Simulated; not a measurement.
# V_Sr-S_Cl in SrCl2 (Fm-3m), charge −1, part 2 of 2

One charge state (−1) of a complex in SrCl2 (Fm-3m), run in a cell of 54 host atoms with 1 site emptied and S put on another atom's site.

Plane-wave PAW DFT, PBEsol; relaxation and single points of a defect supercell at fixed charge in a uniform background.

So far: The starting structure; Relaxation, PBEsol.

## Step 2: Relaxation, PBEsol (continued)

Level of this step: plane-wave PAW DFT, PBEsol; relaxation of all atoms of a defect supercell at fixed charge in a uniform background.

The steps of the relaxation:

```
step  energy less that of the first step (eV)  largest force component (eV/Å)
   1                                   0.0000                          0.6352
   2                                  -0.5507                          0.2708
   3                                  -0.6533                          0.1397
   4                                  -0.6889                          0.0420
   5                                  -0.6962                          0.0685
   6                                  -0.7080                          0.1128
   7                                  -0.7917                          0.3675
   8                                  -1.0587                          1.0821
   9                                  -1.5366                          1.2584
  10                                  -1.8131                          0.8717
  11                                  -1.9213                          0.3140
  12                                  -1.9721                          0.2348
  13                                  -1.9880                          0.0766
  14                                  -2.0008                          0.0770
  15                                  -2.0159                          0.2156
  16                                  -2.0402                          0.2709
  17                                  -2.0685                          0.1748
  18                                  -2.0870                          0.1349
  19                                  -2.0911                          0.1318
  20                                  -2.0941                          0.0922
  21                                  -2.0963                          0.0090
  22                                  -2.0963                          0.0090
```

The atoms that moved most (Å, from the sites as typed, ahead of the random displacement, the mean shift of all atoms taken out):

```
atom      dx      dy      dz  length
Cl15  -0.756   1.653  -0.774   1.976
Cl11  -0.052  -0.130  -0.338   0.366
Cl42  -0.169  -0.227   0.217   0.356
Cl41  -0.316  -0.089   0.041   0.330
Cl38   0.034   0.291   0.078   0.303
Sr16   0.204   0.065  -0.168   0.272
Sr22   0.145  -0.165   0.148   0.265
Sr40  -0.146   0.101   0.174   0.248
```

The largest force component ends at 0.0090 eV/Å, within the tolerance of 0.02 eV/Å. The energy fell by 2.10 eV, counted from the randomly displaced start.

Neighbours of the ideal centre at the end:

```
atom  distance (Å)
  S5         1.480
Cl36         2.810
Cl18         3.087
Cl42         3.180
Cl15         3.516
Sr34         3.732
Sr40         3.835
Cl32         3.845
Sr16         3.890
 Cl8         3.892
Cl14         3.901
```

Among the atoms that came to bonding distance: Cl15–S5 2.09 Å (from 3.45).

## Step 3: Single point

Defect states can disperse in a cell of this size, so the energy is taken again at a 2×2×2 shifted mesh, on the relaxed structure. This run also reports how far each state near the gap is spread.

The sampling is now a 2×2×2 shifted mesh.

The input, qm1.point/input.yaml:

```yaml
crystal:
  checkpoint: "../qm1.relax_smeared.run"
  host: checkpoint
total_charge: -1
basis:
  ecutwfc: 420
  xc_grid: 2
hamiltonian:
  xc: pbesol
kpoints:
  mp_grid: { grid: [2, 2, 2], shift: [0.5, 0.5, 0.5] }
scf:
  occupations: { method: fermi_dirac, width: 0.01 }
  max_iter: 80
output:
  forces: true
  eigenvalues: true
  charged_corrections:
    epsilon: 3.02
    static_epsilon: 7.8
    defect_position: [0.4375, 0.291667, 0.625]
  eigenstates: { localisation: true }
  populations: true
  band_densities: [{ bands: [v1, v1] }, { bands: [c1, c1] }]
  write_density: true
  write_potential: true
  volumetric_format: npy
checkpoint:
  read: "../qm1.relax_smeared.run"
  write: "../qm1.point.run"
  compress: false
  write_wavefunctions: false
  write_every: 100000
```

Command:

```console
> dft run input.yaml --threads 4 --pin off --max-ram 14131MiB --backend cpu --events-out ev --progress --plain --runs-dir out
```

Numbers of over 12 decimals in the logs are rounded to 6 here.

Output:

```text
[...]
crystal.checkpoint: the structure is that of <dir>, a `relax` run, at its step 22: its result, under pbesol at a charge of -1 e; 53 atoms read, 0 with a starting moment; crystal.structure_sha256 for this input is
[...]
Crystal: 53 atoms, lattice volume = 1483.219 Å³
Basis set: ecut = 420 eV, 29085 PW (Γ), exchange–correlation on 144×200×200 points (8 copies of the dense FFT grid, shifted against one another)
Bands: 264, of which v1, the nominal top of the filled ones, is band 211 counted from 1 (210 counted from 0)
Symmetry: 1 space group operations
[...]
k-points: 4 of 8 (time reversal used)
[...]
SCF iter   4: F=-97501.987519 eV  HF=-97501.987519 eV  |F-HF|=7.55e-8  |Δ(HF+E_count)|=   5.03e-7  Δρ=1.34e-6  dr2=5.76e-8  ethr=2.37e-11  ⟨swp⟩=14.2  Hψ=9261  notcnv=0
SCF 1 converged in 4 iterations: F = -97501.987519 eV  dr2 = 5.76e-8
[...]
SCF converged after 4 iterations
Free energy (F): -97501.987519 eV
[...]
Internal energy: -97501.987519 eV  (E = F + TS)
E sigma→0 (E₀):  -97501.987519 eV
Fermi energy:    5.289300 eV
[...]
--- Forces (eV/Å), atoms counted from 1 ---
  atom   1  Sr    -0.00021587    -0.00786670     0.00571381
  atom   2  Cl     0.00583636     0.00452176    -0.00174372
  [... 2 atoms left out ...]
  atom   5  S     -0.00180429     0.00374765     0.00773671
  [... 2 atoms left out ...]
  atom   8  Cl     0.00627784     0.00202002     0.00168280
  [... 6 atoms left out ...]
  atom  15  Cl    -0.00641301    -0.00563710    -0.00752540
  atom  16  Sr     0.00431263    -0.00426325    -0.00595533
  [... 1 atom left out ...]
  atom  18  Cl    -0.00256231    -0.00394433     0.00197383
  [... 13 atoms left out ...]
  atom  32  Cl    -0.00473984     0.00579302     0.00643125
  [... 1 atom left out ...]
  atom  34  Sr     0.00451160     0.00338859    -0.00037658
  [... 1 atom left out ...]
  atom  36  Cl    -0.00511286    -0.00127311    -0.00651465
  [... 3 atoms left out ...]
  atom  40  Sr     0.00044263    -0.00488702     0.00636944
  [... 1 atom left out ...]
  atom  42  Cl     0.00118915    -0.00262126     0.00019599
  [... 11 atoms left out ...]
  max |Σ_I F_I| component: 6.74e-5 eV/Å
--- Charged-cell corrections in eV (Makov–Payne, q = -1.000 e, ε = 3.020 of the electrons, 7.800 with the ions) ---
[...]
E_corr1          = +0.586238  (monopole, q²α_M/2εL)
  F Makov-Payne    = n/a  (the rows are of the electrons' constant alone; dft place-levels tells what screens the charge)
[...]
--- Band table (eV) ---
[...]
[... further k-points left out ...]
--- Löwdin populations: 53 sites ---
  site symbol       q [e]
     0     Sr      8.3648
     1     Cl      7.7175
  [... 2 atoms left out ...]
     4      S      6.4586
  [... 2 atoms left out ...]
     7     Cl      7.7184
  [... 6 atoms left out ...]
    14     Cl      7.1744
    15     Sr      8.3548
  [... 1 atom left out ...]
    17     Cl      7.7180
  [... 13 atoms left out ...]
    31     Cl      7.7121
  [... 1 atom left out ...]
    33     Sr      8.3693
  [... 1 atom left out ...]
    35     Cl      7.7095
  [... 3 atoms left out ...]
    39     Sr      8.3569
  [... 1 atom left out ...]
    41     Cl      7.7160
  [... 11 atoms left out ...]
  spilling = 0.009105 (of n_electrons = 422.000000)
--- Band densities, each state counted as filled ---
  window                                       electrons  max residual (eV)  cut levels
  bands: [v1, v1]                               2.000000             1.9e-9           0
  bands: [c1, c1]                               2.000000             2.5e-4           0
```

It took 57 s on 4 threads of Intel Xeon Platinum 8488C (Sapphire Rapids), shared host; peak memory 6.6 GiB.

Under PBEsol at a 2×2×2 shifted mesh the largest force component on this structure is 0.01 eV/Å.

States next to the filling edge at the first k-point, on the run's own zero (eigenstates.tsv). The participation number counts the atoms that a state is spread over, of 53; bands count from 0.

```
spin  band  energy (eV)  occupation  participation  largest share on  share
both   205        2.890        2.00           11.0              Cl44   0.23
both   206        2.986        2.00           10.6              Cl14   0.19
both   207        3.012        2.00            9.0              Cl32   0.26
both   208        3.135        2.00            8.9               Cl8   0.24
both   209        3.857        2.00            2.5                S5   0.61
both   210        3.929        2.00            2.2                S5   0.65
both   211        6.647        0.00            2.5                S5   0.53
both   212        8.369        0.00           37.6              Cl38   0.06
both   213        8.676        0.00           34.1              Sr22   0.07
both   214        8.726        0.00           36.4              Sr31   0.07
both   215        8.767        0.00           35.1              Sr31   0.08
```

Under PBEsol at the first k-point of a 2×2×2 shifted mesh, the highest filled state is spread over 2 of 53 atoms, and the lowest empty one, 2.72 eV above it, is spread over 3 of 53 atoms.

Löwdin populations of the atoms near the centre, and their excess over far atoms of the same element, which can also hold differences between inequivalent host sites (the log counts sites from 0):

```
atom  distance from the centre (Å)  electrons  excess
  S5                          1.48      6.459       -
Cl36                          2.81      7.710  -0.008
Cl18                          3.09      7.718   0.000
Cl42                          3.18      7.716  -0.002
Cl15                          3.52      7.174  -0.544
Sr34                          3.73      8.369   0.007
Sr40                          3.84      8.357  -0.006
Cl32                          3.85      7.712  -0.006
```

Smooth density of the highest filled band in the ac plane at fractional y = 0.292, through the centre, with atoms of Cl and S within 0.45 Å of it.

Ten even steps from '0' (0.00 Å⁻³) to '9' (0.48 Å⁻³), each cell a mean:
```
000000000000000000000000000
000000000000000000000000000
000000000000000000000000000
000000000000000000000000000
000000000000000000000000000
000000000000000000000000000
000000000000000000000000000
000000000000000000000000000
000000123210000000000000000
000000149951000000000000000
000000014752000000000000000
000012100000000000000000000
000001100000000000000000000
000000000000000000000000000
000000000000000000000000000
000000000000000000000000000
000000000000000000000000000
000000000000000000000000000
000000000000000000000000000
000000000000000000000000000
000000000000000000000000000
000000000000000000000000000
000000000000000000000000000
000000000000000000000000000
```
Columns run along a (9.8 Å), rows up along c (14.7 Å). Atoms in or near the plane, at fractional coordinates: Cl at (0.36, 0.25), S at (0.38, 0.58), Cl at (0.24, 0.50), Cl at (0.88, 0.57).

Smooth density of the lowest empty band in the ac plane at fractional y = 0.292, through the centre, with atoms of Cl and S within 0.45 Å of it.

Values in Å⁻³, 13 rows by 16 columns, each cell a mean:
```
0.00 0.00 0.00 0.00 0.00 0.00 0.00 0.00 0.00 0.00 0.00 0.00 0.00 0.00 0.00 0.00
0.00 0.00 0.00 0.00 0.00 0.00 0.00 0.00 0.00 0.00 0.00 0.00 0.00 0.00 0.00 0.00
0.00 0.00 0.00 0.00 0.00 0.00 0.00 0.00 0.00 0.00 0.00 0.00 0.00 0.00 0.00 0.00
0.00 0.00 0.00 0.00 0.00 0.01 0.00 0.00 0.00 0.00 0.00 0.00 0.00 0.00 0.00 0.00
0.00 0.00 0.00 0.01 0.02 0.06 0.08 0.03 0.01 0.00 0.00 0.00 0.00 0.00 0.00 0.00
0.00 0.00 0.02 0.05 0.11 0.17 0.14 0.10 0.03 0.01 0.00 0.00 0.01 0.00 0.01 0.01
0.00 0.03 0.10 0.15 0.16 0.08 0.08 0.02 0.01 0.00 0.00 0.00 0.00 0.00 0.00 0.00
0.00 0.02 0.06 0.10 0.03 0.02 0.01 0.00 0.00 0.00 0.00 0.00 0.00 0.00 0.00 0.00
0.00 0.00 0.01 0.01 0.00 0.00 0.00 0.00 0.00 0.00 0.00 0.00 0.00 0.00 0.00 0.00
0.00 0.00 0.00 0.00 0.00 0.01 0.00 0.00 0.00 0.00 0.00 0.00 0.00 0.00 0.00 0.00
0.00 0.00 0.00 0.00 0.00 0.00 0.00 0.00 0.00 0.00 0.00 0.00 0.00 0.00 0.00 0.00
0.00 0.00 0.00 0.00 0.00 0.00 0.00 0.00 0.00 0.00 0.00 0.00 0.00 0.00 0.00 0.00
0.00 0.00 0.00 0.00 0.00 0.00 0.00 0.00 0.00 0.00 0.00 0.00 0.00 0.00 0.00 0.00
```
Columns run along a (9.8 Å), rows up along c (14.7 Å). Atoms in or near the plane, at fractional coordinates: Cl at (0.36, 0.25), S at (0.38, 0.58), Cl at (0.24, 0.50), Cl at (0.88, 0.57).

Valence density in the ac plane at fractional y = 0.292, through the centre, with atoms of Cl and S within 0.45 Å of it. It is the smooth field of the valence electrons, not physical close to the nuclei.

Values in e/Å³, 13 rows by 16 columns, each cell a mean:
```
0.9 1.0 0.3 0.3 0.8 1.1 0.6 0.4 0.8 0.7 0.2 0.2 0.8 1.0 0.5 0.3
0.1 0.1 0.0 0.1 0.4 1.0 1.1 0.4 0.1 0.0 0.0 0.1 0.4 1.0 1.0 0.3
0.1 0.0 0.1 0.0 0.0 0.1 0.1 0.1 0.0 0.0 0.0 0.0 0.0 0.1 0.2 0.3
1.6 0.4 0.1 0.0 0.0 0.0 0.0 0.0 0.0 0.0 0.0 0.0 0.0 0.1 0.5 1.8
1.1 0.7 0.1 0.2 0.4 0.4 0.1 0.0 0.0 0.0 0.0 0.1 0.3 0.4 0.3 0.6
0.1 0.2 0.5 0.6 0.7 1.1 0.9 0.3 0.0 0.0 0.0 0.1 0.6 1.6 1.4 0.6
0.2 0.1 0.8 1.6 1.4 0.7 0.5 0.4 0.1 0.0 0.0 0.0 0.1 0.4 0.8 0.6
0.4 0.1 0.1 0.4 0.7 0.4 0.2 0.4 0.5 0.2 0.0 0.0 0.0 0.1 0.3 0.7
2.2 1.0 0.1 0.1 0.3 0.2 0.1 0.7 2.1 1.9 0.5 0.1 0.1 0.1 0.3 1.6
0.4 0.4 0.1 0.2 1.1 1.4 1.0 0.3 0.3 0.7 0.4 0.2 0.5 1.1 0.8 0.3
0.1 0.0 0.0 0.1 0.2 0.8 1.1 0.5 0.1 0.0 0.0 0.1 0.2 0.7 1.0 0.5
0.1 0.0 0.0 0.1 0.0 0.1 0.2 0.3 0.1 0.0 0.1 0.1 0.1 0.1 0.1 0.2
1.7 0.8 0.1 0.1 0.1 0.1 0.3 1.3 1.7 0.6 0.1 0.1 0.1 0.1 0.2 1.0
```
Columns run along a (9.8 Å), rows up along c (14.7 Å). Atoms in or near the plane, at fractional coordinates: Cl at (0.36, 0.25), S at (0.38, 0.58), Cl at (0.24, 0.50), Cl at (0.88, 0.57).

## Step 4: Outcome

```yaml
charge: −1
total_moment: none, the run has no spin polarisation
energy_gained_in_the_first_finished_relaxation_of_this_state_as_set_up: 2.10 eV, from the randomly displaced start
largest_displacement_from_the_ideal_sites: 1.98 Å
atoms_nearest_to_the_centre: S 1.48, Cl 2.81, Cl 3.09, Cl 3.18, Cl 3.52, Sr 3.73 Å
highest_filled_state_at_the_first_k_point: spread over 2 of 53 atoms
lowest_empty_state_at_the_first_k_point: 2.72 eV above it, spread over 3 of 53 atoms
```

In words: At charge −1 the cell relaxes by 2.10 eV from its start (a figure that depends in part on that start) in its first finished relaxation; after the last one (PBEsol) atoms stand up to 1.98 Å from the ideal sites; at the first k-point the highest filled state is spread over 2 of 53 atoms and the lowest empty one lies 2.72 eV above it. The energy fell by 2.096 eV from the randomly displaced start; against the sites as typed, Cl15 ends farthest off, by 1.98 Å, once the mean shift is taken out. Fixed occupations did not converge here, and a width of 0.01 eV did. Keep in mind: PBEsol makes the gap too small and tends to spread out bound carriers.

[Logs are printed without paths, hosts, clocks, repeated set-up lines and the standing remarks that a program may print on its own settings, such as how far it seeks lower states.]

[Hosts, paths, dates, database ids (printed as entryN), source tags and the programs' standing remarks are cut or masked in the printed files.]

[A defect's name tells the site on which it was built; relaxed atoms can leave that site.]

[For some hosts the program warned that the k-mesh of the response run may be too coarse for force constants and the static dielectric constant; such warnings are not shown here.]
